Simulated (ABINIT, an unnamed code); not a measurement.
# SnS2 (Berndtite-2T): G0W0 with ABINIT, start to end, part 3 of 3

How does a plane-wave GW calculation on SnS2 (Berndtite-2T) run from the first input to the gap?

ABINIT 10.8.3; PBEsol and many-body steps on it, plane waves. Known limits of the many-body steps: not at the basis limit; no spin-orbit coupling; coarse k mesh.

So far. Step 3 (Bands along the symmetry lines): The gap is 1.322 eV, −0.044 eV from the run before at this level. Step 4 (Empty states on the mesh, 3×3×2 mesh, 237 bands): On this mesh the gap is 1.819 eV. The earlier step found 1.366 eV, so this mesh misses an edge.

The database entry behind the starting cell differs from later determinations by our own check (c about 0.5 % short), so it need not match the best structure at ambient conditions.

## Step 5: Screening, 3×3×2 mesh, 217 bands, screening to 217.7 eV

The RPA dielectric matrix is built and inverted for each q.

This step: RPA screening on PBEsol, plane waves, norm-conserving pseudopotentials.

Input file run.abi:

```
acell 3*1.0 Angstrom
rprim 
  3.639000000016 -0.000000000004 0.000000000000
  -1.819500000005 3.151466444388 0.000000000000
  0.000000000000 0.000000000000 5.868000000000
ntypat 2
znucl 50 16
natom 3
typat 1 2 2
xred 
  0.000000000000 0.000000000000 0.000000000000
  0.333333333333 0.666666666667 0.250000000000
  0.666666666667 0.333333333333 0.750000000000
pp_dirpath "pseudos"
pseudos "Sn.upf, S.upf"
ecut 38
ngkpt 3 3 2
nshiftk 1
shiftk 0 0 0
kptopt 1
chksymbreak 0
istwfk *1
occopt 1
irdwfk 1
optdriver 3
nband 217
ecuteps 8
inclvkb 2
awtr 1
symchi 1
indata_prefix "in"
outdata_prefix "out"
tmpdata_prefix "tmp"
```

Command:

```sh
> OMP_NUM_THREADS=1 mpirun -n 4 abinit run.abi > log
```

Numbers of over 12 decimals in the logs are rounded to 6 here.

Output:

```text
.Version 10.8.3 of ABINIT. v10.8.2 released Aug 2026.

 Symmetries : space group P-3 m 1 (#164); Bravais hP (primitive hexag.)
[... echo of the input left out ...]
== DATASET  1 ==================================================================
-   mpi_nproc: 4, omp_nthreads: 1 (-1 if OMP is not activated)

--- !DatasetInfo
iteration_state: {dtset: 1, }
dimensions: {natom: 3, nkpt: 6, mband: 217, nsppol: 1, nspinor: 1, nspden: 1, mpw: 5155, }
cutoff_energies: {ecut:  38.0, pawecutdg:  -1.0, }
electrons: {nelect:   3.40000000E+01, charge:   0.00000000E+00, occopt:   1.00000000E+00, tsmear:   1.00000000E-02, }

 SCREENING: Calculation of the susceptibility and dielectric matrices

 Based on a program developped by R.W. Godby, V. Olevano, G. Onida, and L. Reining.
 Incorporated in ABINIT by V. Olevano, G.-M. Rignanese, and M. Torrent.
.Using double precision arithmetic ; gwpc =  8

[... cell and pseudopotentials left out ...]
--------------------------------------------------------------------------------

 ==== K-mesh for the wavefunctions ====
 Number of points in the irreducible wedge :     6
[... list of points left out ...]
 Together with 12 symmetry operations and time-reversal symmetry
 yields    18 points in the full Brillouin Zone.

 ==== Q-mesh for the screening function ====
 Number of points in the irreducible wedge :     6
[... list of points left out ...]
 Together with 12 symmetry operations and time-reversal symmetry
 yields    18 points in the full Brillouin Zone.

 setmesh: FFT mesh size selected  =    25x   25x   45
          total number of points  =        28125

 vcoul_init : cutoff-mode = AUXILIARY_FUNCTION
 q-points for optical limit:   1
     1)      0.000010    0.000020    0.000030

- screening: taking advantage of time-reversal symmetry
- Maximum band index for partially occupied states nbvw = 17
- Remaining bands to be divided among processors   nbcw = 200
- Number of bands treated by each node ~50

 Number of electrons calculated from density =   34.0000; Expected =   34.0000
 average of density, n =  0.074868
 r_s =    1.4719
 omega_plasma =   26.3939 [eV]

 calculating chi0 at frequencies [eV] :
  1    0.000000E+00    0.000000E+00
  2    0.000000E+00    2.639395E+01

--------------------------------------------------------------------------------
  q-point number  1        q = ( 0.000000, 0.000000, 0.000000) [r.l.u.]
--------------------------------------------------------------------------------
[... chi0 elements left out ...]
 For q-point:  0.000010 0.000020 0.000030
  dielectric constant =  11.8898
  dielectric constant without local fields =  13.7777

  Average fulfillment of the sum rule on Im[epsilon] for q-point    1 :     77.48  [%]
[... wings left out ...]
  q-point number  2        q = ( 0.333333, 0.000000, 0.000000) [r.l.u.]
--------------------------------------------------------------------------------
[... chi0 elements left out ...]
  Average fulfillment of the sum rule on Im[epsilon] for q-point    2 :     80.95  [%]

 [... 4 further q-points ...]
```

This step gave:

| Property | Result |
| --- | --- |
| ε∞ with local fields, on this mesh, along the program's q direction | 11.89 |
| the same without local fields | 13.78 |
| plasma frequency | 26.39 eV |
| plane waves in the screening matrix | 513 |

Local fields lower ε∞ by 14 %. On a Γ-centred mesh this coarse the value itself is usually too large, while a short band sum pulls it down.

## Step 6: Self-energy, 3×3×2 mesh, 217 bands, screening to 217.7 eV

The self-energy is evaluated for the states that the input lists, and the levels follow from it, in one-shot runs by the linearised quasiparticle equation.

This step: G0W0 on PBEsol, plane waves, norm-conserving pseudopotentials.

run.abi: that of step 5 with these lines changed.

```diff
@@ -24,8 +24,17 @@
 irdwfk 1
-optdriver 3
+optdriver 4
 nband 217
+gwcalctyp 0
+ecutsigx 38
+symsigma 1
+nkptgw 2
+kptgw 
+  0.0000000000 0.0000000000 0.0000000000
+  0.3333333333 0.0000000000 0.5000000000
+bdgw 
+  15 19
+  16 19
 ecuteps 8
-inclvkb 2
-awtr 1
-symchi 1
+irdscr 1
+ppmodel 1
 indata_prefix "in"
```

Output:

```text
.Version 10.8.3 of ABINIT. v10.8.2 released Aug 2026.

 Symmetries : space group P-3 m 1 (#164); Bravais hP (primitive hexag.)
[... echo of the input left out ...]
== DATASET  1 ==================================================================
-   mpi_nproc: 4, omp_nthreads: 1 (-1 if OMP is not activated)

--- !DatasetInfo
iteration_state: {dtset: 1, }
dimensions: {natom: 3, nkpt: 6, mband: 217, nsppol: 1, nspinor: 1, nspden: 1, mpw: 5155, }
cutoff_energies: {ecut:  38.0, pawecutdg:  -1.0, }
electrons: {nelect:   3.40000000E+01, charge:   0.00000000E+00, occopt:   1.00000000E+00, tsmear:   1.00000000E-02, }

 SIGMA: Calculation of the GW corrections

 Based on a program developped by R.W. Godby, V. Olevano, G. Onida, and L. Reining.
 Incorporated in ABINIT by V. Olevano, G.-M. Rignanese, and M. Torrent.
.Using double precision arithmetic ; gwpc =  8

[... cell and pseudopotentials left out ...]
--------------------------------------------------------------------------------

 ==== K-mesh for the wavefunctions ====
 Number of points in the irreducible wedge :     6
[... list of points left out ...]
 Together with 12 symmetry operations and time-reversal symmetry
 yields    18 points in the full Brillouin Zone.

 ==== Q-mesh for screening function ====
 Number of points in the irreducible wedge :     6
[... list of points left out ...]
 Together with 12 symmetry operations and time-reversal symmetry
 yields    18 points in the full Brillouin Zone.

 vcoul_init : cutoff-mode = AUXILIARY_FUNCTION
 q-points for optical limit:   1
     1)      0.000010    0.000020    0.000030
 setmesh: FFT mesh size selected  =    36x   36x   64
          total number of points  =        82944

 Number of electrons calculated from density =   34.0000; Expected =   34.0000
 average of density, n =  0.074868
 r_s =    1.4719
 omega_plasma =   26.3939 [eV]

 === KS Band Gaps ===
  >>>> For spin  1
   Minimum direct gap =   1.8593 [eV], located at k-point      :   0.0000  0.0000  0.0000
   Fundamental gap    =   1.8187 [eV], Top of valence bands at :   0.0000  0.0000  0.0000
                                       Bottom of conduction at :   0.3333  0.0000  0.5000
 SIGMA fundamental parameters:
 PLASMON POLE MODEL  1
 number of plane-waves for SigmaX                 5155
 number of plane-waves for SigmaC and W            513
 number of plane-waves for wavefunctions          5155
 number of bands                                   217
 number of independent spin polarizations            1
 number of spinorial components                      1
 number of k-points in IBZ                           6
 number of q-points in IBZ                           6
 number of symmetry operations                      12
 number of k-points in BZ                           18
 number of q-points in BZ                           18
 number of frequencies for dSigma/dE                 9
 frequency step for dSigma/dE [eV]                0.25
 number of omega for Sigma on real axis              0
 max omega for Sigma on real axis  [eV]           0.00
 zcut for avoiding poles [eV]                     0.10

 EPSILON^-1 parameters (SCR file):
 dimension of the eps^-1 matrix on file            513
 dimension of the eps^-1 matrix used               513
 number of plane-waves for wavefunctions          5155
 number of bands                                   217
 number of q-points in IBZ                           6
 number of frequencies                               2
 number of real frequencies                          1
 number of imag frequencies                          1

 matrix elements of self-energy operator (all in [eV])

 Perturbative Calculation

--- !SelfEnergy_ee
iteration_state: {dtset: 1, }
kpoint     : [   0.000,    0.000,    0.000, ]
spin       : 1
KS_gap     :    1.859
QP_gap     :    2.893
Delta_QP_KS:    1.034
data: !SigmaeeData |
     Band     E0 <VxcDFT>   SigX SigC(E0)      Z dSigC/dE  Sig(E)    E-E0       E
       15   4.435 -13.574 -16.290   1.893   0.770  -0.300 -14.207  -0.633   3.802
       16   4.435 -13.574 -16.290   1.893   0.770  -0.300 -14.207  -0.633   3.802
       17   4.824 -13.400 -16.051   1.772   0.771  -0.297 -14.078  -0.677   4.147
       18   6.683 -13.131  -8.840  -3.842   0.795  -0.257 -12.774   0.357   7.040
       19   8.331 -11.117  -6.266  -4.363   0.806  -0.240 -10.724   0.393   8.724

--- !SelfEnergy_ee
iteration_state: {dtset: 1, }
kpoint     : [   0.333,    0.000,    0.500, ]
spin       : 1
KS_gap     :    2.369
QP_gap     :    3.354
Delta_QP_KS:    0.985
data: !SigmaeeData |
     Band     E0 <VxcDFT>   SigX SigC(E0)      Z dSigC/dE  Sig(E)    E-E0       E
       16   3.724 -12.645 -15.550   2.024   0.772  -0.295 -13.325  -0.680   3.044
       17   4.274 -13.273 -16.028   1.909   0.769  -0.300 -13.924  -0.651   3.623
       18   6.643 -12.888  -8.910  -3.558   0.794  -0.260 -12.554   0.334   6.977
       19   9.670 -11.087  -6.245  -4.435   0.803  -0.245 -10.760   0.327   9.997

== END DATASET(S) ==============================================================
================================================================================

 -outvars: echo values of variables after computation  --------
           etotal      0.0000000000E+00
            nband         217
             nkpt           6
          spgroup         164
 [... the other variables as echoed above ...]

 Calculation completed.
```

Numbers from this step:

* G0W0 gap on the points computed: 2.83 eV
* starting gap on the mesh: 1.819 eV
* k of the valence top: 0, 0, 0
* k of the conduction bottom: 0.3333, 0, 0.5
* Z at the valence top: 0.771
* Z at the conduction bottom: 0.794
* least direct G0W0 gap on the computed points: 2.893 eV

The gap on the mesh goes from 1.82 eV to 2.83 eV, a correction of +1.01 eV. The start differs from the 1.37 eV found before because the two sample other k points.

Limits: finite bands, cutoff and mesh; no spin-orbit coupling; coarse k mesh. v1 is the top filled band, c1 the lowest empty one. The levels before and after the correction (eV, zero at the valence-band top of each column):

```csv
,conduction bottom,valence top
Kohn-Sham,1.82,0.00
G0W0,2.83,0.00
```

```
                      level  energy (eV)
Kohn-Sham           Γ v3-v2       -0.389
Kohn-Sham              Γ v1        0.000
Kohn-Sham              Γ c1        1.859
Kohn-Sham              Γ c2        3.508
Kohn-Sham  (0.333 0 0.5) v2       -1.100
Kohn-Sham  (0.333 0 0.5) v1       -0.550
Kohn-Sham  (0.333 0 0.5) c1        1.819
Kohn-Sham  (0.333 0 0.5) c2        4.846
     G0W0           Γ v3-v2       -0.345
     G0W0              Γ v1        0.000
     G0W0              Γ c1        2.893
     G0W0              Γ c2        4.577
     G0W0  (0.333 0 0.5) v2       -1.103
     G0W0  (0.333 0 0.5) v1       -0.524
     G0W0  (0.333 0 0.5) c1        2.830
     G0W0  (0.333 0 0.5) c2        5.850
```

## Step 8: Results

* PBEsol gap: 1.32 eV, indirect
* G0W0 gap on the mesh: 2.83 eV
* G0W0 gap over the zone (rigid shift): 2.33 eV
* GW settings: 3×3×2 mesh, 217 bands, screening to 217.7 eV, Godby-Needs plasmon pole
* known limits: not at the basis limit; no spin-orbit coupling; coarse k mesh

**Reading.** G0W0 moves the gap on the mesh from 1.82 eV to 2.83 eV (+1.01 eV), with Z of 0.77 and 0.79 at the edges. The mesh misses the band edges by 0.50 eV in all; a rigid shift gives 2.33 eV for the zone. Local fields lower the RPA ε∞ on this mesh from 13.78 to 11.89; a Γ-centred mesh this coarse tends to raise both, most where the direct gap is narrow, while a short band sum lowers them. Only 2 of the mesh's irreducible points were corrected, so a valley elsewhere could overtake. The dearest step here is «empty states on the mesh». Bands and cutoff are finite, so the gap is not at the basis limit. The miss can reach some tenths of an eV and take either sign; the mesh is an error of its own. In the G0W0 run levels were corrected at 2 k points alone, so a gap called «on the mesh» is the least over those, and an edge elsewhere would be missed. A denser mesh or path gives a starting gap of 1.32 eV: the GW mesh misses a band edge, so its gaps are not the fundamental one. The 3×3×2 mesh is coarse for this cell, which bears on the long-range parts of exchange and screening. The many-body steps are scalar-relativistic: spin-orbit coupling is not in them.

[Paths, hosts, dates, memory and timing lines, banners, echoed tables and standing remarks are left out of the program output.]

[Logs are printed without paths, hosts, clocks, repeated set-up lines and the standing remarks that a program may print on its own settings, such as how far it seeks lower states.]

[Runs of the session that timed out or met a known fault of the program may be left out.]

[Hosts, paths, dates, database ids (printed as entryN), source tags and the programs' standing remarks are cut or masked in the printed files.]

[G0W0 gaps are taken among the corrected bands and points alone; a level outside them can change the order at an edge.]

[Where the unnamed code stands beside ABINIT at settings called matched, ABINIT's density can come from a denser mesh and the files from another edition; pairs whose starting gaps differed by over 0.03 eV were left out, so agreement reads better than it is.]
